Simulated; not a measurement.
# Nb2AlC (P6_3/mmc): phonon-mediated transition temperature, part 2 of 2

What Tc do the phonons of Nb2AlC (P6_3/mmc) give, and how does it depend on μ*? The cell shown first is a relaxed one, from steps not shown here.

DFT LDA, scalar-relativistic, plane waves, PAW; PAW set soft_1.

So far, log mean phonon energy ħω_log (meV): step 2 (coupling and resistivity: q 3×3×1, k 9×9×2, scattering …) 26.2.

**3. Coupling and resistivity: scattering mesh 24×24×8**

The next rung changes the scattering mesh, which samples the Fermi surface.

Input file input.yaml:

```yaml
crystal:
  lattice:
    - [3.0742812555, 0.0, 0.0]
    - [-1.5371406278, 2.6624056657, 0.0]
    - [0.0, 0.0, 13.7442009242]
  atoms:
    - { symbol: Al, position: [0.3333333333, 0.6666666667, 0.75] }
    - { symbol: Al, position: [0.6666666667, 0.3333333333, 0.25] }
    - { symbol: Nb, position: [0.3333333333, 0.6666666667, 0.0892644242] }
    - { symbol: Nb, position: [0.6666666667, 0.3333333333, 0.5892644242] }
    - { symbol: Nb, position: [0.6666666667, 0.3333333333, 0.9107355758] }
    - { symbol: Nb, position: [0.3333333333, 0.6666666667, 0.4107355758] }
    - { symbol: C, position: [0.0, 0.0, 0.0] }
    - { symbol: C, position: [0.0, 0.0, 0.5] }
kpoints:
  mp_grid: { grid: [9, 9, 2] }
hamiltonian:
  xc: lda
  pseudopotentials: { kind: paw, paw: { folder: soft_1 }, xc_functional: pbe }
scf:
  occupations: { method: methfessel_paxton, width: 0.2 }
output:
  eigenvalues: true
phonons:
  method: dfpt
  qmesh: [3, 3, 1]
  temperatures: { t_max: 1000, t_step: 50 }
  qpath:
    path:
      - [[0.0, 0.0, 0.0], [0.5, 0.0, 0.0], [0.33333333, 0.33333333, 0.0], [0.0, 0.0, 0.0], [0.0, 0.0, 0.5], [0.5, 0.0, 0.5], [0.33333333, 0.33333333, 0.5], [0.0, 0.0, 0.5]]
      - [[0.5, 0.0, 0.5], [0.5, 0.0, 0.0]]
      - [[0.33333333, 0.33333333, 0.5], [0.33333333, 0.33333333, 0.0]]
    npoints: 10
  electrical_resistivity:
    mesh: [24, 24, 8]
    temperatures: [20.0, 50.0, 80.0, 100.0, 150.0, 200.0, 273.0, 300.0, 400.0, 500.0, 600.0, 800.0]
  superconductivity: { mesh: [24, 24, 8] }
```

Launch:

```sh
> dft run input.yaml --threads 8 --pin off --max-ram 20480MiB --backend cpu --events-out ev --progress --plain --runs-dir out
```

Numbers of over 12 decimals in the logs are rounded to 6 here.

Log:

```text
[...]
Crystal: 8 atoms, lattice volume = 112.496 Å³
Basis set: ecut = 420 eV, 2193 PW (Γ), exchange–correlation on 48×48×192 points (8 copies of the dense FFT grid, shifted against one another)
Bands: 41, of which v1, the nominal top of the filled ones, is band 33 counted from 1 (32 counted from 0)
Symmetry: 24 space group operations
k-points: 24 of 162
[...]
SCF iter   1: F=—  HF=-19292.334812 eV  |F-HF|=—  |Δ(HF+E_count)|=         —  Δρ=1.08e-1  dr2=2.03e1  ethr=3.10e-3  ⟨swp⟩=5.7  Hψ=4028  notcnv=0
[...]
SCF iter  11: F=-19286.837205 eV  HF=-19286.837205 eV  |F-HF|=7.28e-12  |Δ(HF+E_count)|=  7.28e-12  S|Δr|=    0.00e0  Δρ=1.82e-8  dr2=5.66e-13  ethr=1.00e-12  ⟨swp⟩=10.7  Hψ=4586  notcnv=0
SCF 1 converged in 11 iterations: F = -19286.837205 eV  dr2 = 5.66e-13
[...]
NSCF: frozen V_eff on 24 k-points
[...]
SCF iter   1: F=—  HF=-19292.334812 eV  |F-HF|=—  |Δ(HF+E_count)|=         —  Δρ=1.08e-1  dr2=2.03e1  ethr=3.10e-3  ⟨swp⟩=5.7  Hψ=4028  notcnv=0
[...]
SCF iter  11: F=-19286.837205 eV  HF=-19286.837205 eV  |F-HF|=7.28e-12  |Δ(HF+E_count)|=  7.28e-12  S|Δr|=    0.00e0  Δρ=1.83e-8  dr2=6.03e-13  ethr=1.00e-12  ⟨swp⟩=2.0  Hψ=1841  notcnv=0
SCF 2 converged in 11 iterations: F = -19286.837205 eV  dr2 = 6.03e-13
[...]
SCF converged after 11 iterations
[...]
Free energy (F): -19286.837205 eV
[...]
Internal energy: -19286.840971 eV  (E = F + TS)
E sigma→0 (E₀):  -19286.838147 eV
Entropy (-TS):   0.003766 eV (0.471 meV/atom)
Fermi energy:    15.129956 eV
[...]
--- Band table (eV; the first three rows and the last of 24) ---
  k-point 0: bands = [... 29 lower, 14.1662, 14.7651, 14.7651, 14.7960, 14.7960, 16.2070, 16.2070, 16.3212, ... 4 higher]
  k-point 1: bands = [... 29 lower, 13.9778, 14.7804, 14.7804, 14.7804, 14.7804, 16.2613, 16.2613, 16.2613, ... 4 higher]
  k-point 2: bands = [... 29 lower, 14.2118, 14.2313, 14.4612, 15.0359, 15.0783, 15.4335, 16.0091, 16.0560, ... 4 higher]
  k-point 23: bands = [... 29 lower, 12.9824, 13.6013, 13.6013, 14.1599, 14.1599, 16.2715, 16.2715, 17.1580, ... 4 higher]
[...]
ASR residual: 4.292e-6 → 0.000e0 eV/Å²; symmetrization residual: 2.825e-7 eV/Å²
[...]
--- Phonons (arbitrary-q DFPT): 3 irreducible q on the 3×3×1 mesh ---
[...]
interpolated dispersion: 93 rows × 24 modes
[...]
--- Electrical resistivity: potentials and phonons of a 3×3×1 supercell ---
[...]
at the Fermi level of each mesh (of a tensor a third of its trace):
[...]
24×24×8                     1.7785              4.6925    0.3459    0.3511          26.878
        12×12×4                     2.0712              4.6489    0.4038    0.4045          26.182
  resistivity on the deck's mesh, µΩ·cm:
[...]
20.00     5.2917e-3              no     8.9291e-4     8.9291e-4     1.4089e-2       1.5322e-2         6.8843e-3
     50.00     4.1790e-1              no     1.6526e-1     1.6526e-1     9.2318e-1       6.9700e-1         4.2473e-1
     80.00      2.2194e0              no     9.5169e-1     9.5169e-1      4.7548e0        2.8321e0          2.2224e0
    100.00      4.0318e0              no      1.7525e0      1.7525e0      8.5904e0        4.7010e0          4.0384e0
    150.00      9.2884e0              no      4.0753e0      4.0753e0      1.9715e1        9.8569e0          9.3300e0
    200.00      1.4802e1              no      6.5220e0      6.5220e0      3.1363e1        1.5259e1          1.4876e1
    273.00      2.2966e1              no      1.0156e1      1.0156e1      4.8587e1        2.3309e1          2.3059e1
    300.00      2.5990e1              no      1.1497e1      1.1497e1      5.4974e1        2.6298e1          2.6083e1
    400.00      3.7097e1              no      1.6380e1      1.6380e1      7.8530e1        3.7328e1          3.7185e1
    500.00      4.7981e1              no      2.1102e1      2.1102e1      1.0174e2        4.8214e1          4.8059e1
    600.00      5.8582e1              no      2.5686e1      2.5686e1      1.2437e2        5.8884e1          5.8651e1
    800.00      7.8742e1              no      3.4591e1      3.4591e1      1.6704e2        7.9325e1          7.8808e1
[...]
vibrations of 9 cells: unjudged by the run; compare a larger repeat
[...]
--- Superconductivity: potentials and phonons of a 3×3×1 supercell ---
           mesh         λ    ħω_log (meV)  μ* declared at (meV)
        24×24×8    0.3459          26.878               38.779
        12×12×4    0.4038          26.182               37.957
  λ by the species' shares of the modes' patterns: Al 0.0747, Nb 0.2155, C 0.0556
[...]
0.08      0.935         0.949         0.822         0.830         0.873         0.882          0.882
      0.10      0.508         0.515         0.439         0.437         0.475         0.473          0.477
      0.12      0.238         0.241         0.207         0.200         0.230         0.222          0.228
      0.13      0.152         0.154         0.134         0.126         0.152         0.143          0.148
      0.14      0.091         0.092    none_found    none_found    none_found    none_found     none_found
      0.16      0.025         0.026    none_found    none_found    none_found    none_found     none_found
      0.20      0.000         0.000    none_found    none_found    none_found    none_found     none_found
  none_found: no transition down to 0.1 K
[...]
vibrations of 9 cells: unjudged by the run; compare a larger repeat
[...]
```

Wall time 15 min (8 threads of Arm Neoverse V2, shared host); peak memory 8.1 GiB.

This step gave:

```yaml
resistivity_at_300_k: 25.99 μΩ cm, mean of the axes
coupling_constant_lambda: 0.3459
density_of_states_at_the_fermi_level: 1.779 states/eV a spin and cell
log_mean_phonon_energy_omega_log: 26.88 meV
transport_coupling_constant_lambda_tr: 0.3591, 0.3591, 0.335 (xx, yy, zz)
drude_plasma_energy: 5.474, 5.474, 2.475 eV (xx, yy, zz)
resistivity_times_mean_free_path: 9.78, 9.78, 37.51 × 10⁻¹⁶ Ω m² (xx, yy, zz)
second_moment_phonon_energy_omega: 38.78 meV
```

An empty cell: under 1 mK by a formula, or no transition down to the floor of the Eliashberg search. Transition temperatures:

```
  μ*  McMillan Tc (K)  Allen–Dynes Tc (K)  isotropic Fermi-surface Tc (K)  isotropic full bandwidth Tc (K)  anisotropic Fermi-surface Tc (K)  anisotropic full bandwidth Tc (K)  anisotropic narrow window Tc (K)
0.08            0.935               0.949                           0.822                             0.83                             0.873                              0.882                             0.882
 0.1            0.508               0.515                           0.439                            0.437                             0.475                              0.473                             0.477
0.12            0.238               0.241                           0.207                              0.2                              0.23                              0.222                             0.228
0.13            0.152               0.154                           0.134                            0.126                             0.152                              0.143                             0.148
0.14           0.0907              0.0917                               -                                -                                 -                                  -                                 -
0.16           0.0253              0.0256                               -                                -                                 -                                  -                                 -
 0.2                -                   -                               -                                -                                 -                                  -                                 -
```

The Eliashberg function α²F has structure finer than the step of the table below, so its rows give means over 2 meV, whole bins alone (the curve runs from 0.326 to 83.1 meV). Peaks (meV: height): α²F 26.4: 0.348, 33.6: 0.177, 42.7: 0.223, 77.9: 0.207, 79.8: 0.404, 81.8: 0.664; α²F tr 26.4: 0.390, 34.2: 0.172, 42.7: 0.296, 77.9: 0.278, 79.8: 0.641, 81.1: 0.674.

The Eliashberg function α²F by phonon energy; means over each step:

| phonon energy (meV) | α²F | α²F tr |
| --- | --- | --- |
| 2 | 1.4e-4 | 2.1e-5 |
| 4 | 0.00152 | 3.7e-4 |
| 6 | 0.00442 | 0.00152 |
| 8 | 0.00888 | 0.00361 |
| 10 | 0.0186 | 0.00853 |
| 12 | 0.0325 | 0.0199 |
| 14 | 0.0442 | 0.0312 |
| 16 | 0.0630 | 0.0465 |
| 18 | 0.0900 | 0.0820 |
| 20 | 0.150 | 0.156 |
| 22 | 0.136 | 0.151 |
| 24 | 0.204 | 0.226 |
| 26 | 0.304 | 0.336 |
| 28 | 0.156 | 0.175 |
| 30 | 0.118 | 0.128 |
| 32 | 0.0720 | 0.0693 |
| 34 | 0.149 | 0.151 |
| 36 | 0.0686 | 0.0748 |
| 38 | 0.00552 | 0.00636 |
| 40 | 0 | 0 |
| 42 | 0.0673 | 0.0883 |
| 44 | 0.0465 | 0.0494 |
| 46 | 0 | 0 |
| 48 | 0 | 0 |
| 50 | 0 | 0 |
| 52 | 0 | 0 |
| 54 | 0 | 0 |
| 56 | 0 | 0 |
| 58 | 0 | 0 |
| 60 | 0 | 0 |
| 62 | 0 | 0 |
| 64 | 0 | 0 |
| 66 | 0 | 0 |
| 68 | 0 | 0 |
| 70 | 0 | 0 |
| 72 | 0 | 0 |
| 74 | 0 | 0 |
| 76 | 0.0274 | 0.0349 |
| 78 | 0.148 | 0.188 |
| 80 | 0.318 | 0.434 |
| 82 | 0.498 | 0.515 |

The Eliashberg function α²F has structure finer than the step of the table below, so its rows give means over 2.5 meV, whole bins alone (the curve runs from 0.326 to 83.1 meV). Peaks (meV: height): α²F 26.40: 0.348, 42.69: 0.223, 79.84: 0.404, 81.80: 0.664; Al 19.88: 0.0659, 25.75: 0.0678, 33.57: 0.053, 42.69: 0.193; Nb 26.40: 0.278, 30.31: 0.121, 33.57: 0.124; C 77.89: 0.197, 79.84: 0.388, 81.80: 0.641.

Eliashberg function α²F against phonon energy; means over each step:

| phonon energy (meV) | α²F | Al | Nb | C |
| --- | --- | --- | --- | --- |
| 2.5 | 3.9e-4 | 4.9e-5 | 3.2e-4 | 2.0e-5 |
| 5.0 | 0.00275 | 3.3e-4 | 0.00227 | 1.4e-4 |
| 7.5 | 0.00759 | 9.5e-4 | 0.00629 | 3.8e-4 |
| 10.0 | 0.0187 | 0.00232 | 0.0155 | 9.2e-4 |
| 12.5 | 0.0348 | 0.00488 | 0.0283 | 0.00163 |
| 15.0 | 0.0539 | 0.00727 | 0.0443 | 0.00234 |
| 17.5 | 0.0808 | 0.0159 | 0.0621 | 0.00277 |
| 20.0 | 0.146 | 0.0530 | 0.0899 | 0.00259 |
| 22.5 | 0.142 | 0.0408 | 0.0988 | 0.00200 |
| 25.0 | 0.273 | 0.0581 | 0.212 | 0.00302 |
| 27.5 | 0.198 | 0.0420 | 0.154 | 0.00226 |
| 30.0 | 0.113 | 0.0216 | 0.0895 | 0.00209 |
| 32.5 | 0.0947 | 0.0265 | 0.0677 | 4.0e-4 |
| 35.0 | 0.119 | 0.0334 | 0.0851 | 2.8e-4 |
| 37.5 | 0.0158 | 0.00404 | 0.0117 | 1.1e-5 |
| 40.0 | 0 | 0 | 0 | 0 |
| 42.5 | 0.0818 | 0.0706 | 0.0112 | 5.2e-5 |
| 45.0 | 0.00918 | 0.00749 | 0.00169 | 0 |
| 47.5 | 0 | 0 | 0 | 0 |
| 50.0 | 0 | 0 | 0 | 0 |
| 52.5 | 0 | 0 | 0 | 0 |
| 55.0 | 0 | 0 | 0 | 0 |
| 57.5 | 0 | 0 | 0 | 0 |
| 60.0 | 0 | 0 | 0 | 0 |
| 62.5 | 0 | 0 | 0 | 0 |
| 65.0 | 0 | 0 | 0 | 0 |
| 67.5 | 0 | 0 | 0 | 0 |
| 70.0 | 0 | 0 | 0 | 0 |
| 72.5 | 0 | 0 | 0 | 0 |
| 75.0 | 0.00214 | 0 | 1.2e-4 | 0.00204 |
| 77.5 | 0.129 | 6.9e-5 | 0.00658 | 0.123 |
| 80.0 | 0.316 | 1.7e-4 | 0.0125 | 0.304 |

Anisotropic full-bandwidth solution, weighted at the Fermi level. Gaps:

| mu* | T (K) | mean gap (meV) | 5 % (meV) | 95 % (meV) | mean Z |
| --- | --- | --- | --- | --- | --- |
| 0.1 | 0.118 | 0.0706 | 0.0612 | 0.0853 | 1.33 |
| 0.1 | 0.236 | 0.0674 | 0.0584 | 0.0815 | 1.33 |
| 0.1 | 0.355 | 0.0544 | 0.0471 | 0.0658 | 1.33 |
| 0.1 | 0.426 | 0.0368 | 0.0319 | 0.0446 | 1.33 |
| 0.13 | 0.0358 | 0.0212 | 0.0178 | 0.0264 | 1.33 |
| 0.13 | 0.0715 | 0.0202 | 0.017 | 0.0252 | 1.33 |
| 0.13 | 0.107 | 0.0163 | 0.0137 | 0.0203 | 1.33 |
| 0.13 | 0.129 | 0.011 | 0.00928 | 0.0138 | 1.33 |

Table of dTc/da2F by phonon energy:

```
phonon energy (meV)  dTc/da2F (K/meV)
                  5              1.21
                 10             0.714
                 15             0.508
                 20             0.393
                 25             0.318
                 30             0.266
                 35             0.228
                 40             0.198
                 45             0.175
                 50             0.157
                 55             0.141
                 60             0.128
                 65             0.117
                 70             0.107
                 75            0.0989
                 80            0.0918
```

Share of the Fermi-level states against lambda of a state:

```
lambda of a state  share of the Fermi-level states
           0.2500                                0
           0.2570                                0
           0.2640                                0
           0.2710                                0
           0.2780                           0.0066
           0.2860                           0.0114
           0.2930                           0.0019
           0.3000                           0.0248
           0.3070                           0.0102
           0.3140                           0.0566
           0.3210                            0.126
           0.3290                           0.0965
           0.3360                           0.0472
           0.3430                           0.0932
           0.3500                            0.172
           0.3570                           0.0797
           0.3640                            0.124
           0.3720                           0.0368
           0.3790                           0.0214
           0.3860                           0.0152
           0.3930                           0.0177
           0.4000                           0.0207
           0.4070                           0.0205
           0.4150                           0.0174
```

**4. What came out**

```yaml
meshes: q 3×3×1, k 9×9×2, scattering 24×24×8
coupling_constant_lambda: 0.346
log_mean_phonon_energy_omega_log: 26.9 meV
allen_dynes_tc_at_mu_star_0p1: 0.515 K
allen_dynes_tc_at_mu_star_0p13: 0.154 K
anisotropic_eliashberg_tc_at_mu_star_0p1: 0.473 K
anisotropic_eliashberg_tc_at_mu_star_0p13: 0.143 K
```

In words: In the last run (LDA, q 3×3×1, k 9×9×2, scattering 24×24×8), with λ = 0.35 and ħω_log = 26.9 meV, Tc at μ* = 0.13 is 0.15 K by McMillan's formula, 0.15 K by Allen and Dynes's and 0.14 K by the anisotropic Eliashberg equations. Allen and Dynes's formula meets the measured 0.44 K at μ* near 0.10. Raising μ* from 0.10 to 0.16 lowers the Allen–Dynes value from 0.52 to 0.026 K. The mean gap at a quarter of Tc gives 2Δ/k_B Tc = 3.44, against 3.53 in weak-coupling theory. The gap spreads from 0.018 to 0.026 meV over nine tenths of the Fermi surface. By the run's own test λ is not converged in the fine mesh: it moves by 17 % between the two finest, and by up to 35 % in the other runs. The run's transport test calls it not converged in the mesh; ρ(300 K) moves by 7 % in the component that moves most. λ of these runs moves by 17 to 35 % between their two finest meshes, and Tc by more, so small gaps between the runs or to the measured value rank nothing. These meshes are coarse. Over the runs, λ takes the values 0.402 and 0.346, in the order shown. The q mesh has one point along an axis, so branches along it are rough. μ* is a typed number, phonons are harmonic, and spin fluctuations are left out; at μ* = 0.13 McMillan's formula turns 1 % in λ into about 11 % in Tc.

Computed beside measured:

| quantity | measured | Allen–Dynes, LDA, q 3×3×1, fine 12×12×8 | Eliashberg, LDA, q 3×3×1, fine 12×12×8 | Allen–Dynes, LDA, q 3×3×1, fine 24×24×8 | Eliashberg, LDA, q 3×3×1, fine 24×24×8 |
| --- | --- | --- | --- | --- | --- |
| superconducting transition temperature (μ* = 0.13) (kelvin) | 0.44 | 0.59 (+33.6 %) | 0.51 (+15.5 %) | 0.15 (-65.0 %) | 0.14 (-67.5 %) |

Measured values from arxiv:2201.00298 (2022).

How well it matches: For the superconducting transition temperature, of the levels listed nearest comes Eliashberg, LDA, q 3×3×1, fine 12×12×8 (+15.5 %, fair agreement) and farthest Eliashberg, LDA, q 3×3×1, fine 24×24×8 (-67.5 %, a clear miss). Limits of convergence are named above.

[Logs are printed without paths, hosts, clocks, repeated set-up lines and the standing remarks that a program may print on its own settings, such as how far it seeks lower states.]

[Hosts, paths, dates, database ids (printed as entryN), source tags and the programs' standing remarks are cut or masked in the printed files.]
